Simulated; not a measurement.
# V_Ga in GaN (P6_3mc), charge −1, part 2 of 2

How does the lattice of GaN (P6_3mc) respond to V_Ga at charge −1, and which states lie at the filling edge? The model is a cell of 72 host atoms with 1 Ga taken out.

Plane-wave PAW DFT, r2SCAN; relaxation and single points of a defect supercell at fixed charge in a uniform background.

So far: Set-up; Geometry, r2SCAN.

## 3. Single point on the relaxed structure

Level of this step: plane-wave PAW DFT, r2SCAN; single point of a charged defect supercell on the structure relaxed with r2SCAN; PAW set soft_1.

The relaxed structure is kept and the sampling changed to a 2×2×2 shifted mesh. This run also reports how far each state near the gap is spread, and the spin density at the nuclei.

The sampling is now a 2×2×2 shifted mesh.

Input file qm1_M2.point/input.yaml:

```yaml
crystal:
  checkpoint: "../qm1_M2.relax.run"
  host: checkpoint
total_charge: -1
basis:
  ecutwfc: 500
  xc_grid: 2
hamiltonian:
  xc: r2scan
  pseudopotentials: { kind: paw, paw: { folder: soft_1 } }
kpoints:
  mp_grid: { grid: [2, 2, 2], shift: [0.5, 0.5, 0.5] }
magnetization:
  spin_polarized: true
  initial_magnetization: 2
  spin_locking: { lock_magnetization: hard }
scf:
  occupations: { method: fermi_dirac, width: 0.01 }
  max_iter: 100
output:
  forces: true
  eigenvalues: true
  charged_corrections:
    epsilon: [5.83, 5.83, 6.02]
    static_epsilon: [10.1, 10.1, 11.19]
    defect_position: [0.444444, 0.555556, 0.499553]
  eigenstates: { localisation: true }
  populations: true
  efg: {}
  band_densities: [{ bands: [v1, v1] }, { bands: [c1, c1] }]
  write_density: true
  write_potential: true
  volumetric_format: npy
  elf: true
checkpoint:
  read: "../qm1_M2.relax.run"
  write: "../qm1_M2.point.run"
  compress: false
  write_wavefunctions: false
  write_every: 100000
```

Launch:

```console
$ dft run input.yaml --threads 8 --pin off --max-ram 15073MiB --backend cpu --events-out ev --progress --plain --runs-dir out
```

Numbers of over 12 decimals in the logs are rounded to 6 here.

What it wrote:

```text
[...]
crystal.checkpoint: the structure is that of <dir>, a `relax` run, at its step 7: its result, under r2scan at a charge of -1 e; 71 atoms read, 0 with a starting moment; crystal.structure_sha256 for this input is
[...]
Crystal: 71 atoms, lattice volume = 818.845 Å³
Basis set: ecut = 500 eV, 20899 PW (Γ), exchange–correlation on 144×144×160 points (8 copies of the dense FFT grid, shifted against one another)
Bands: 390, of which v1, the nominal top of the filled ones, is band 318 counted from 1 (317 counted from 0)
Symmetry: 1 space group operations
[...]
k-points: 4 of 8 (time reversal used)
[...]
Stability of the state it starts from, as read at its close in the collinear treatment: not read, because the mixer in use, unlike msr1, does not test its closes by its own steps (another_mixer); its run was given moments
Starting moments: Σ|m| = 2 μB on 71 of 71 sites; this step starts from the density that it was given
[...]
SCF iter  17: F=-146542.557288 eV  HF=-146542.557288 eV  |F-HF|=2.10e-9  |Δ(HF+E_count)|=   3.96e-8  Δρ=8.77e-7 (↑8.77e-7 ↓8.68e-7)  dr2=1.67e-8  dr2_τ=1.80e-10  dr2_m=7.90e-10  M=2.000 μB ∫|m|=2.414 μB  ethr=1.38e-11  ⟨swp⟩=7.0  Hψ=16237  notcnv=0
SCF 1 converged in 17 iterations: F = -146542.557288 eV  dr2 = 1.67e-8
[...]
this state was not tested for a lower state beside it, because the mixer in use, unlike msr1, does not test its closes by its own steps (another_mixer; see scf.mixing.algorithm and scf.lower_state_search)
SCF converged after 17 iterations
Magnetization: 2.0000 μB (319.0000 up, 317.0000 down)
Absolute magnetization: 2.4160 μB (∫|ρ↑−ρ↓|, with the PAW one-centre terms)
[...]
Per-site moments (μB) at R_I (Å): [(3.963779382396097e-5, 0.801202), (0.00122052, 0.771057), (0.000302338, 0.798624), [... 68 left out ...]
Free energy (F): -146542.557288 eV
[...]
Internal energy: -146542.557276 eV  (E = F + TS)
E sigma→0 (E₀):  -146542.557282 eV
Entropy (-TS):   -0.000012 eV (-0.000 meV/atom)
Fermi energy:    9.965475 (↑ 10.768944, ↓ 9.965475) eV
[...]
--- Forces (eV/Å), atoms counted from 1 ---
  atom   1  Ga     0.02874754     0.00002949    -0.00895890
  atom   2  Ga     0.19910082    -0.14491691     0.20605425
  [... 6 atoms left out ...]
  atom   9  Ga     0.00142240     0.01309524    -0.23144591
  atom  10  Ga    -0.17108519     0.08724230     0.12749298
  atom  11  N     -0.03497096     0.03606630    -0.10829755
  [... 1 atom left out ...]
  atom  13  Ga     0.32224038     0.19355294     0.02327562
  [... 20 atoms left out ...]
  atom  34  N      0.06784017    -0.04144848    -0.03459505
  [... 4 atoms left out ...]
  atom  39  N      0.02652476    -0.03540955     0.05089675
  atom  40  Ga    -0.01677383     0.00394416    -0.20399942
  atom  41  Ga    -0.14768048     0.09966756     0.12348776
  atom  42  N     -0.03962738     0.01422224    -0.12563680
  [... 1 atom left out ...]
  atom  44  Ga    -0.01233782    -0.36385909     0.01635451
  [... 27 atoms left out ...]
  max |Σ_I F_I| component: 4.09e-3 eV/Å
--- PAW observables at the nuclei: V_zz in 10²¹ V/m², potentials from the cell's mean, atoms counted from 1 ---
  [... 16 lines on atoms farther from the defect left out ...]
  atom   9  Ga V_zz =    -4.645311   η = 0.2736   by run symmetry: allowed
            electrostatic potential = -4134.963967 V   contact ρ = 191345.283639 e/Å³   contact ρ_s (e/Å³): all electrons -0.423021, valence -0.416770
  atom  10  Ga V_zz =    -4.953557   η = 0.2017   by run symmetry: allowed
[...]
atom  11  N  V_zz =    +0.669060   η = 0.2430   by run symmetry: allowed
[...]
atom  13  Ga V_zz =    +3.433601   η = 0.9671   by run symmetry: allowed
[...]
atom  34  N  V_zz =    +2.848692   η = 0.0868   by run symmetry: allowed
[...]
atom  39  N  V_zz =    +1.642914   η = 0.0180   by run symmetry: allowed
[...]
atom  40  Ga V_zz =    -4.496791   η = 0.2851   by run symmetry: allowed
[...]
atom  41  Ga V_zz =    -4.833180   η = 0.2127   by run symmetry: allowed
[...]
atom  42  N  V_zz =    +0.818828   η = 0.2123   by run symmetry: allowed
[...]
atom  44  Ga V_zz =    +3.400558   η = 0.9960   by run symmetry: allowed
[...]
F Makov-Payne    = n/a  (the rows are of the electrons' constant alone; dft place-levels tells what screens the charge)
[...]
--- Band table (eV; the first three rows and the last of 8) ---
[...]
[... further k-points left out ...]
--- Löwdin populations: 71 sites ---
  site symbol       q [e]    m [muB]
     0     Ga     12.1609    -0.0004
     1     Ga     12.1568    -0.0195
  [... 6 atoms left out ...]
     8     Ga     12.1578    -0.0141
     9     Ga     12.1575    -0.0182
    10      N      5.7446     0.3939
  [... 1 atom left out ...]
    12     Ga     12.1548    -0.0174
  [... 20 atoms left out ...]
    33      N      5.6841     0.5672
  [... 4 atoms left out ...]
    38      N      5.7109     0.4940
    39     Ga     12.1575    -0.0145
    40     Ga     12.1572    -0.0186
    41      N      5.7395     0.4086
  [... 1 atom left out ...]
    43     Ga     12.1548    -0.0174
  [... 27 atoms left out ...]
  spilling = 0.001839 (of n_electrons = 636.000000)
--- Band densities, each state counted as filled ---
  window                                       electrons  max residual (eV)  cut levels
  bands: [v1, v1]                    1.000000 + 1.000000             1.6e-4           0
  bands: [c1, c1]                    1.000000 + 1.000000             1.8e-4           0
```

The job ended after 5.3 min (8 threads of Arm Neoverse V2, shared host; peak memory 11 GiB; 42 min of CPU time).

Reading the cycles: dr2 is the Hartree energy of the density residual (eV), the measure of convergence; HF is the Harris–Foulkes estimate of the energy, which meets the free energy F at convergence.

Under r2SCAN at a 2×2×2 shifted mesh the largest force component on this structure is 0.36 eV/Å, so it isn't at rest in these settings.

States next to the filling edge at the first k-point, on the run's own zero (eigenstates.tsv). The participation number counts the atoms that a state is spread over, of 71; bands count from 0.

| spin | band | energy (eV) | occupation | participation | largest share on | share |
| --- | --- | --- | --- | --- | --- | --- |
| down | 311 | 8.522 | 1.00 | 41.9 | N38 | 0.05 |
| down | 312 | 8.557 | 1.00 | 44.6 | N42 | 0.05 |
| down | 313 | 8.712 | 1.00 | 46.1 | N11 | 0.04 |
| down | 314 | 8.788 | 1.00 | 46.8 | N19 | 0.03 |
| down | 315 | 9.111 | 1.00 | 9.2 | N42 | 0.18 |
| down | 316 | 9.545 | 1.00 | 5.3 | N11 | 0.31 |
| down | 317 | 10.056 | 0.00 | 4.0 | N39 | 0.47 |
| down | 318 | 10.188 | 0.00 | 4.1 | N34 | 0.47 |
| down | 319 | 13.065 | 0.00 | 67.3 | N24 | 0.02 |
| down | 320 | 13.806 | 0.00 | 59.2 | N62 | 0.03 |
| down | 321 | 13.916 | 0.00 | 58.3 | N35 | 0.04 |
| up | 313 | 8.492 | 1.00 | 41.7 | N38 | 0.05 |
| up | 314 | 8.561 | 1.00 | 37.8 | N42 | 0.08 |
| up | 315 | 8.672 | 1.00 | 38.7 | N42 | 0.05 |
| up | 316 | 8.724 | 1.00 | 24.3 | N11 | 0.15 |
| up | 317 | 8.900 | 1.00 | 17.7 | N39 | 0.17 |
| up | 318 | 8.948 | 1.00 | 16.1 | N42 | 0.15 |
| up | 319 | 13.022 | 0.00 | 67.6 | N24 | 0.02 |
| up | 320 | 13.776 | 0.00 | 59.4 | N62 | 0.03 |
| up | 321 | 13.864 | 0.00 | 58.3 | N35 | 0.04 |
| up | 322 | 14.112 | 0.00 | 59.3 | Ga52 | 0.03 |
| up | 323 | 14.134 | 0.00 | 62.6 | Ga22 | 0.03 |

Under r2SCAN at the first k-point of a 2×2×2 shifted mesh, the highest filled state is spin down, spread over 5 of 71 atoms, and the lowest empty one, 0.51 eV above it, is spin down, spread over 4 of 71 atoms.

Löwdin populations of the atoms near the centre, and their excess over far atoms of the same element, which can also hold differences between inequivalent host sites (the log counts sites from 0):

| atom | distance from the centre (Å) | electrons | excess |
| --- | --- | --- | --- |
| N42 | 2.09 | 5.740 | -0.085 |
| N11 | 2.09 | 5.745 | -0.080 |
| N34 | 2.12 | 5.684 | -0.140 |
| N39 | 2.13 | 5.711 | -0.114 |
| Ga40 | 3.14 | 12.157 | -0.002 |
| Ga9 | 3.14 | 12.158 | -0.002 |
| Ga41 | 3.15 | 12.157 | -0.002 |
| Ga10 | 3.15 | 12.157 | -0.002 |

The largest moments in the atoms' spheres: N34 0.40, N39 0.35, N42 0.29, N11 0.28, N27 0.06, N58 0.06 μB.

Isotropic hyperfine couplings from the contact spin densities (Fermi contact term with core polarisation, no dipolar part), the largest:

| atom | isotope | distance from the centre (Å) | contact spin density (e/Å³) | A (MHz) |
| --- | --- | --- | --- | --- |
| Ga57 | 69Ga | 3.17 | -0.685 | -54.6 |
| Ga26 | 69Ga | 3.17 | -0.684 | -54.5 |
| Ga65 | 69Ga | 3.16 | -0.636 | -50.7 |
| Ga2 | 69Ga | 3.16 | -0.625 | -49.9 |
| Ga41 | 69Ga | 3.15 | -0.578 | -46.0 |
| Ga10 | 69Ga | 3.15 | -0.567 | -45.2 |
| Ga33 | 69Ga | 3.17 | -0.537 | -42.8 |
| Ga13 | 69Ga | 3.16 | -0.456 | -36.3 |
| Ga44 | 69Ga | 3.16 | -0.455 | -36.3 |
| Ga36 | 69Ga | 3.16 | -0.452 | -36.0 |

Spin density in the ac plane at fractional y = 0.556, through the centre, with atoms of Ga and N within 0.45 Å of it.

Values in e/Å³, 13 rows by 16 columns, each cell a mean:
```
0.00 0.00 0.00 0.00 0.00 0.00 0.00 0.00 0.00 0.00 0.00 0.00 0.00 0.00 0.00 0.00
0.00 0.00 0.00 0.00 0.00 0.00 0.00 0.00 0.00 0.00 0.00 0.00 0.00 0.00 0.00 0.00
0.00 0.00 0.00 0.00 0.00 0.00 0.05 0.10 0.02 0.00 0.00 0.00 0.00 0.00 0.00 0.00
0.00 0.00 0.00 0.00 0.00 0.00 0.12 0.36 0.03 0.00 0.00 0.00 0.00 0.00 0.00 0.00
0.00 0.00 0.00 0.00 0.00 0.01 0.15 0.35 0.05 0.00 0.00 0.00 0.00 0.00 0.00 0.00
0.00 0.00 0.00 0.00 0.00 0.00 0.01 0.01 0.00 0.00 0.00 0.00 0.00 0.00 0.00 0.00
0.00 0.01 0.01 0.00 0.01 0.01 0.00 0.00 0.01 0.02 0.00 0.00 0.01 0.00 0.00 0.00
0.00 0.00 0.00 0.00 0.01 0.01 0.00 0.00 0.01 0.02 0.00 0.00 0.00 0.00 0.00 0.00
0.00 0.00 0.00 0.00 0.00 0.00 0.00 0.00 0.00 0.00 0.00 0.00 0.00 0.00 0.00 0.00
0.00 0.00 0.00 0.00 0.00 0.00 0.00 0.00 0.00 0.00 0.00 0.00 0.00 0.00 0.00 0.00
0.00 0.00 0.01 0.00 0.00 0.00 0.01 0.01 0.01 0.00 0.00 0.00 0.01 0.00 0.00 0.00
0.00 0.00 0.00 0.00 0.00 0.00 0.00 0.00 0.00 0.00 0.00 0.00 0.00 0.00 0.00 0.00
0.00 0.00 0.00 0.00 0.00 0.00 0.00 0.00 0.00 0.00 0.00 0.00 0.00 0.00 0.00 0.00
```
Columns run along a (9.5 Å), rows up along c (10.4 Å). Atoms in or near the plane, at fractional coordinates: Ga at (0.11, 0.50), N at (0.11, 0.19), Ga at (0.11, 0.00), N at (0.11, 0.69), N at (0.44, 0.19), Ga at (0.44, 0.00), N at (0.44, 0.71), Ga at (0.78, 0.50), N at (0.78, 0.19), Ga at (0.78, 0.00), N at (0.78, 0.69).

ELF in the ac plane at fractional y = 0.556, through the centre, with atoms of Ga and N within 0.45 Å of it. It is the smooth field of the valence electrons, not physical close to the nuclei.

Ten even steps from '0' (0.01) to '9' (0.80), each cell a mean:
```
310012577310002577410012577
522123677521123677522123677
311113565311112465411112566
100001222101101222100001232
123332111245653111123332111
378885222489897322378885222
697698422796389422698698422
795289412797599412795289512
599997311589997311599997311
256653100146652000245653100
121112110001100001121112111
210002344100000244210002354
410002577410002577310013687
522223677410002577522223687
311113565300001466421113566
100001232100000232100001233
123321121123332111123322121
378885222378885222378885222
698698422698698422698698422
795289512795289512795289512
599997311599997311599997311
256654100256654100246654100
121112111121112111121112111
210002354210002354210002354
```
Columns run along a (9.5 Å), rows up along c (10.4 Å). Atoms in or near the plane, at fractional coordinates: Ga at (0.11, 0.50), N at (0.11, 0.19), Ga at (0.11, 0.00), N at (0.11, 0.69), N at (0.44, 0.19), Ga at (0.44, 0.00), N at (0.44, 0.71), Ga at (0.78, 0.50), N at (0.78, 0.19), Ga at (0.78, 0.00), N at (0.78, 0.69).

Valence density in the ac plane at fractional y = 0.556, through the centre, with atoms of Ga and N within 0.45 Å of it. It is the smooth field of the valence electrons, not physical close to the nuclei.

Ten steps, logarithmic in the rise over the least value, from '0' (0 e/Å³) to '9' (31 e/Å³), each cell a mean:
```
137852111137852111137852111
112321111112321111112321111
000000111000000111000000111
000000000000000000000000000
000000000011111010000000010
112221111123332111112221111
234542111235542111234542111
235542101134542101135542101
124431000012321000123431000
012221000000000000012221000
024531000000000000124531000
148972100000000000148962111
137862110000000011137852111
112321111000000011112321111
000000110000000011100000111
000000000000000000000000000
000000011000000010000000011
112221111112221111112221111
234542111234542111234542111
135542101135542101135542101
124431000124432000124432000
012221000012221000012221000
124531000124531000124531000
148962111148962111148962111
```
Columns run along a (9.5 Å), rows up along c (10.4 Å). Atoms in or near the plane, at fractional coordinates: Ga at (0.11, 0.50), N at (0.11, 0.19), Ga at (0.11, 0.00), N at (0.11, 0.69), N at (0.44, 0.19), Ga at (0.44, 0.00), N at (0.44, 0.71), Ga at (0.78, 0.50), N at (0.78, 0.19), Ga at (0.78, 0.00), N at (0.78, 0.69).

From the caveats of place-levels on the r2SCAN run of this state at a 2×2×2 shifted mesh, each cut to its opening words:

- charge −1 (2 μB): the host's ions (past the first shell or, of a walk that freed a part, those that it held) aren't shown at rest: they stand up to 0.044 Å off their sites, 0.91 [...]
- charge −1 (2 μB): flagged: stability check not made

## 4. Outcome

* charge: −1
* total moment: 2.00 μB, locked in the input
* energy gained in the first finished relaxation of this state as set up: 2.26 eV, from the randomly displaced start
* largest displacement from the ideal sites: 0.18 Å
* atoms nearest to the centre: N 2.09, N 2.09, N 2.12, N 2.13, Ga 3.14, Ga 3.14, Ga 3.15, Ga 3.15, Ga 3.16, Ga 3.16, Ga 3.16, Ga 3.16, Ga 3.16, Ga 3.17 Å
* correction by place-levels, image charge and alignment (r2SCAN): 0.55 eV
* highest filled state at the first k-point: spin down, spread over 5 of 71 atoms
* lowest empty state at the first k-point: 0.51 eV above it, spin down, spread over 4 of 71 atoms
* largest moment in an atom's sphere: 0.40 μB on N34

At charge −1 the cell relaxes by 2.26 eV from its start (a figure that depends in part on that start) in its first finished relaxation; after the last one (r2SCAN) atoms stand up to 0.18 Å from the ideal sites; at the first k-point the highest filled state is spread over 5 of 71 atoms and the lowest empty one lies 0.51 eV above it. place-levels (r2SCAN) holds charge −1 at 2 μB (lowest) and 0 μB (0.53 eV over the lowest), and puts (0/−1) at 0.88 eV and (−1/−2) at 1.45 eV above the valence top, with a gap of 2.35 eV. The energy fell by 2.264 eV from the randomly displaced start; against the sites as typed, N39 ends farthest off, by 0.18 Å, once the mean shift is taken out. Against a neutral run at the same places, place-levels reads the difference in charge as narrow (1.42 Å where it is widest against the cell, wide from 1.43 Å); the carrier so read can be that of either run. Limits: r2SCAN makes the gap too small and tends to spread out bound carriers; force components of up to 0.36 eV/Å remain in a run at the final settings.

[Logs are printed without paths, hosts, clocks, repeated set-up lines and the standing remarks that a program may print on its own settings, such as how far it seeks lower states.]

[Hosts, paths, dates, database ids (printed as entryN), source tags and the programs' standing remarks are cut or masked in the printed files.]

[A defect's name tells the site on which it was built; relaxed atoms can leave that site.]

[For some hosts the program warned that the k-mesh of the response run may be too coarse for force constants and the static dielectric constant; such warnings are not shown here.]
